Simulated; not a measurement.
```xyz
8
Lattice="5.689 0.000 0.000 0.000 3.530 0.000 0.000 0.000 6.151" Properties=species:S:1:pos:R:3 pbc="T T T" subject="GePd (Pnma): phonon-mediated transition temperature" method="DFT LDA, scalar-relativistic, plane waves, PAW; PAW set soft_1" program="unnamed code" settings_of_one_run="cutoff 420 eV, 4×6×4 k-mesh, Methfessel-Paxton occupations, smearing width 0.2 eV, 12×16×8 scattering mesh, 2×2×1 q-mesh, PAW set soft 1" cost="7 runs, 39 min in all on 4 threads of Arm Neoverse V2, shared host (the runs of this entry)" notes="The program’s warnings: eigensolver not converged. The q mesh has one point along an axis, so branches along it are rough. The resistivity is not converged: the component that moves most changes by 18 % between the two finest meshes at 300 K. By the run’s own test λ is not converged in the fine mesh: it moves by 7 % between the two finest, and by up to 10 % in the other runs. The run’s transport test calls it not converged in the mesh; ρ(300 K) moves by 18 % in the component that moves most. These meshes are coarse. μ* is a typed number, phonons are harmonic, and spin fluctuations are left out; at μ* = 0.13 McMillan’s formula turns 1 % in λ into about 21 % in Tc." meshes="q 2×2×1, k 4×6×4, scattering 12×16×8" coupling_constant_lambda="0.271" log_mean_phonon_energy_omega_log="14.3 meV" allen_dynes_tc_at_mu_star_0p1="0.0258 K" allen_dynes_tc_at_mu_star_0p13="0.00204 K"
Ge    4.634    2.647    3.569
Ge    1.055    0.882    2.582
Ge    3.900    0.882    0.494
Ge    1.790    2.647    5.657
Pd    5.659    2.647    1.165
Pd    0.030    0.882    4.986
Pd    2.874    0.882    4.241
Pd    2.815    2.647    1.910
```

[Logs are printed without paths, hosts, clocks, repeated set-up lines and the standing remarks that a program may print on its own settings, such as how far it seeks lower states.]

[Hosts, paths, dates, database ids (printed as entryN), source tags and the programs' standing remarks are cut or masked in the printed files.]
